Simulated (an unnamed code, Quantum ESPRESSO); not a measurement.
# Polarisability and absorbance of two-dimensional Te2Mo (model structure), part 4 of 4

Aim: how much light one layer of Te2Mo (model structure) absorbs, and at which energies. The cell was made here by substitution or stacking, whether or not such a phase is known. The cell is first relaxed with the unnamed code.

Quantum ESPRESSO 7.5; DFT, PBE, plane waves with norm-conserving potentials (PseudoDojo), scalar-relativistic, independent-particle optical response without local fields and without the non-local commutator.

So far. Step 3 (Ground state): There is a gap, 1.39 eV on this mesh (points off the mesh can give less), so no carriers' term is needed.

### 5. Bands on the whole mesh, 18×18×1

At the fixed density, many empty bands are solved on the mesh of the response, since the spectrum sums over them.

This step: DFT, PBE, plane waves with norm-conserving potentials (PseudoDojo), scalar-relativistic, bands at fixed density (Quantum ESPRESSO 7.5).

File nscf.in:

```
&control
  calculation = 'nscf'
  prefix = 'x'
  outdir = './tmp'
  pseudo_dir = './'
/
&system
  ibrav = 0
  nat = 3
  ntyp = 2
  ecutwfc = 70
  occupations = 'fixed'
  nbnd = 55
  nosym = .true.
  noinv = .true.
/
&electrons
  conv_thr = 1e-09
  electron_maxstep = 100
  diago_full_acc = .true.
/
ATOMIC_SPECIES
  Te 1.0 Te.upf
  Mo 1.0 Mo.upf
CELL_PARAMETERS angstrom
  3.554847923692 -0.000000002814 0.000000000000
  -1.777423959408 3.078588609914 0.000000000000
  0.000000000000 0.000000000000 19.307631060000
ATOMIC_POSITIONS crystal
  Te 0.333333333333 0.666666666667 0.593638925800
  Te 0.333333333333 0.666666666667 0.406361074200
  Mo 0.000000000000 0.000000000000 0.500000000000
K_POINTS automatic
  18 18 1 0 0 0
```

Launch:

```
$ mpirun -n 4 pw.x -nk 4 -in nscf.in
```

The log of the run:

```text
[banner, memory and clock lines left out]

     Atomic positions and unit cell read from directory:

     G-vector sticks info

     bravais-lattice index     =            0
     lattice parameter (alat)  =       6.7177  a.u.
     unit-cell volume          =    1425.9302 (a.u.)^3
     number of atoms/cell      =            3
     number of atomic types    =            2
     number of electrons       =        46.00
     number of Kohn-Sham states=           55
     kinetic-energy cutoff     =      70.0000  Ry
     charge density cutoff     =     280.0000  Ry
     Exchange-correlation= PBE
                           (   1   4   3   4   0   0   0)

     celldm(1)=   6.717689  celldm(2)=   0.000000  celldm(3)=   0.000000
     celldm(4)=   0.000000  celldm(5)=   0.000000  celldm(6)=   0.000000

     crystal axes: (cart. coord. in units of alat)
               a(1) = (   1.000000  -0.000000   0.000000 )
               a(2) = (  -0.500000   0.866025   0.000000 )
               a(3) = (   0.000000   0.000000   5.431352 )

     reciprocal axes: (cart. coord. in units 2 pi/alat)
               b(1) = (  1.000000  0.577350 -0.000000 )
               b(2) = (  0.000000  1.154701 -0.000000 )
               b(3) = ( -0.000000 -0.000000  0.184116 )

     ./Te.upf
     Pseudo is Norm-conserving + core correction, Zval = 16.0
     Generated using ONCVPSP code by D. R. Hamann
     Using radial grid of 1294 points,  6 beta functions with:
                l(1) =   0
                l(2) =   0
                l(3) =   1
                l(4) =   1
                l(5) =   2
                l(6) =   2

     ./Mo.upf
     Pseudo is Norm-conserving + core correction, Zval = 14.0
     Generated using ONCVPSP code by D. R. Hamann
     Using radial grid of 1640 points,  6 beta functions with:
                l(1) =   0
                l(2) =   0
                l(3) =   1
                l(4) =   1
                l(5) =   2
                l(6) =   2

     atomic species   valence    mass     pseudopotential
     Te               16.00     1.00000     Te( 1.00)
     Mo               14.00     1.00000     Mo( 1.00)

     No symmetry found

   Cartesian axes

     site n.     atom                  positions (alat units)
         1        Te     tau(   1) = (   0.0000000   0.5773503   3.2242621  )
         2        Te     tau(   2) = (   0.0000000   0.5773503   2.2070901  )
         3        Mo     tau(   3) = (   0.0000000   0.0000000   2.7156761  )

     number of k points=   324

     Number of k-points >= 100: set verbosity='high' to print them.

     Dense  grid:   112677 G-vectors     FFT dimensions: (  36,  36, 200)

     The potential is recalculated from file :

     Starting wfcs are   28 randomized atomic wfcs +   27 random wfcs

     Band Structure Calculation
     Davidson diagonalization with overlap

     ethr =  2.17E-12,  avg # of iterations = 57.8

     End of band structure calculation

     Number of k-points >= 100: set verbosity='high' to print the bands.

     highest occupied, lowest unoccupied level (ev):     1.3239    2.4003

     XML data file, pseudopotentials, collected wavefunctions

[... left out ...]
ulation
     Davidson diagonalization with overlap

     ethr =  2.17E-12,  avg # of iterations = 57.8

     End of band structure calculation

     Number of k-points >= 100: set verbosity='high' to print the bands.

     highest occupied, lowest unoccupied level (ev):     1.3239    2.4003

     XML data file, pseudopotentials, collected wavefunctions

```

Hardware: 4 MPI ranks of Arm Neoverse V1, shared host.

### 6. Dielectric function

With the density converged, the vertical transitions are summed over the zone.

This step: DFT, PBE, plane waves with norm-conserving potentials (PseudoDojo), scalar-relativistic, independent-particle optical response without local fields and without the non-local commutator (Quantum ESPRESSO 7.5).

File epsilon.in:

```
&inputpp
  prefix = 'x'
  outdir = './tmp'
  calculation = 'eps'
/
&energy_grid
  smeartype = 'gauss'
  intersmear = 0.4
  wmin = 0.0
  wmax = 15
  nw = 500
/
```

Launch:

```
$ mpirun -n 4 epsilon.x -nk 4 -in epsilon.in
```

The log of the run:

```text
[banner, memory and clock lines left out]

     Broadcasting variables...

     IMPORTANT: XC functional enforced from input :
     Exchange-correlation= PBE
                           (   1   4   3   4   0   0   0)
     Any further DFT definition will be discarded

     G-vector sticks info

     Fermi energy [eV] is:  1.32394
     The system is a dielectric...
     metallic system: redefining wmin =     0.000000

     Performing eps calculation...

     xx,yy,zz plasmon frequences [eV] are:     9.764311682    9.764311682    9.996637473
```

Hardware: 4 MPI ranks.

Numbers from this step:

| Quantity | Value |
| --- | --- |
| static polarisability along x | 9.923 Å |
| strongest absorbance peak | 3.111 eV |
| peak absorbance | 17.13 % |

Some rows of epsi_x.dat:

```text
# energy grid [eV]     epsi_x  epsi_y  epsi_z
#
    0.120240481    0.067678339    0.067678339    0.006932457
    0.841683367    0.962251995    0.962251995    0.054691270
    1.563126253    5.341041593    5.341041593    0.156950363
    2.284569138    5.115076283    5.115076283    0.684892854
    3.006012024    7.055784879    7.055784879    1.393534152
    3.727454910    4.973960450    4.973960450    3.990600539
    4.448897796    4.166020152    4.166020152    5.537523999
    5.170340681    2.747734663    2.747734663    2.844651940
    5.891783567    1.347409562    1.347409562    2.433186770
    6.613226453    1.134046628    1.134046628    3.629648383
    7.334669339    1.110087520    1.110087520    2.560885937
    8.056112224    1.731831750    1.731831750    2.124563080
    8.777555110    1.873429530    1.873429530    2.349099173
    9.498997996    1.336572402    1.336572402    1.563893500
   10.220440882    0.881514825    0.881514825    1.032581324
   10.941883768    0.801904544    0.801904544    0.828057745
   11.663326653    0.546976539    0.546976539    0.739295716
   12.384769539    0.574628369    0.574628369    0.504669171
   13.106212425    0.419605637    0.419605637    0.334220802
   13.827655311    0.328935515    0.328935515    0.284478588
   14.549098196    0.271240744    0.271240745    0.212408573
```

The absorbance of the free sheet, E ∥ x or y has structure finer than the step of the table below, so its rows give means over 0.5 eV, whole bins alone (the curve runs from 0 to 15 eV). Peaks (eV: height): 3.10: 17.1, 4.87: 16.6, 8.57: 15.3.

Values under the direct gap are tails of Lorentzian lines. Table of absorbance of the free sheet, E ∥ x or y by photon energy; means over each step:

```csv
photon energy (eV),"absorbance of the free sheet, E ∥ x or y (%)"
0.5,0.203
1.0,1.85
1.5,6.77
2.0,9.95
2.5,12.4
3.0,16.7
3.5,16.2
4.0,14.3
4.5,15.3
5.0,14.7
5.5,8.53
6.0,6.82
6.5,6.62
7.0,6.54
7.5,8.43
8.0,11.8
8.5,14.7
9.0,12.6
9.5,11.0
10.0,9.28
10.5,7.54
11.0,7.72
11.5,6.19
12.0,6.49
12.5,6.21
13.0,5.25
13.5,4.80
14.0,4.17
14.5,3.72
```

The Im polarisability per area, E ∥ x or y has structure finer than the step of the table below, so its rows give means over 0.5 eV, whole bins alone (the curve runs from 0 to 15 eV). Peaks (eV: height): 1.74: 10.5, 2.92: 11.0, 8.57: 3.33.

Values under the direct gap are tails of Lorentzian lines. The Im polarisability per area, E ∥ x or y by photon energy; means over each step:

```csv
photon energy (eV),"Im polarisability per area, E ∥ x or y (Å)"
0.5,0.569
1.0,2.80
1.5,7.52
2.0,8.78
2.5,8.92
3.0,10.7
3.5,8.80
4.0,6.60
4.5,6.33
5.0,5.52
5.5,2.69
6.0,1.92
6.5,1.72
7.0,1.57
7.5,1.93
8.0,2.64
8.5,3.22
9.0,2.54
9.5,2.06
10.0,1.62
10.5,1.22
11.0,1.20
11.5,0.905
12.0,0.911
12.5,0.835
13.0,0.671
13.5,0.588
14.0,0.490
14.5,0.420
```

Re polarisability per area, E ∥ x or y against photon energy:

```csv
photon energy (eV),"Re polarisability per area, E ∥ x or y (Å)"
0.0,9.92
0.5,10.5
1.0,12.4
1.5,12.1
2.0,6.12
2.5,6.48
3.0,2.55
3.5,-0.0373
4.0,-1.14
4.5,-1.09
5.0,-3.56
5.5,-2.88
6.0,-1.89
6.5,-1.02
7.0,-0.669
7.5,0.0834
8.0,0.0231
8.5,-0.745
9.0,-1.58
9.5,-1.64
10.0,-1.81
10.5,-1.44
11.0,-1.37
11.5,-1.35
12.0,-1.16
12.5,-1.23
13.0,-1.17
13.5,-1.13
14.0,-1.04
14.5,-0.958
15.0,-0.950
```

### 7. What came out

| Quantity | Value |
| --- | --- |
| static polarisability along x | 9.92 Å |
| strongest absorbance peak | 3.11 eV |
| peak absorbance | 17.1 % |

What this shows: At this level (PBE, independent particles) the Te2Mo sheet has a static in-plane polarisability of 9.92 Å and absorbs 10.0 % of green light at normal incidence. In the base run the highest peak of the absorbance is 17.1 % of normally incident light, at 3.11 eV (E ∥ x, up to 15 eV). Excitons and phonon-assisted transitions are missing, and so are local fields; PBE gaps are as a rule too small, which pulls the onset down and the polarisability up. Spin-orbit coupling is left out although heavy atoms are present. epsilon.x leaves out the commutator of the non-local potential, so its intensities are off, as a rule too high. The sum runs over mesh points, so small or evenly spaced maxima can still be ripples of the mesh. In the base run the cell is 19.3 Å high, and the in-plane polarisability is (ε − 1) times that height over 4π; a run in another cell uses its own height.

[Machine, clock, banner and «Message from routine» lines are left out of the logs.]

[Logs are printed without paths, hosts, clocks, repeated set-up lines and the standing remarks that a program may print on its own settings, such as how far it seeks lower states.]

[Hosts, paths, dates, database ids (printed as entryN), source tags and the programs' standing remarks are cut or masked in the printed files.]
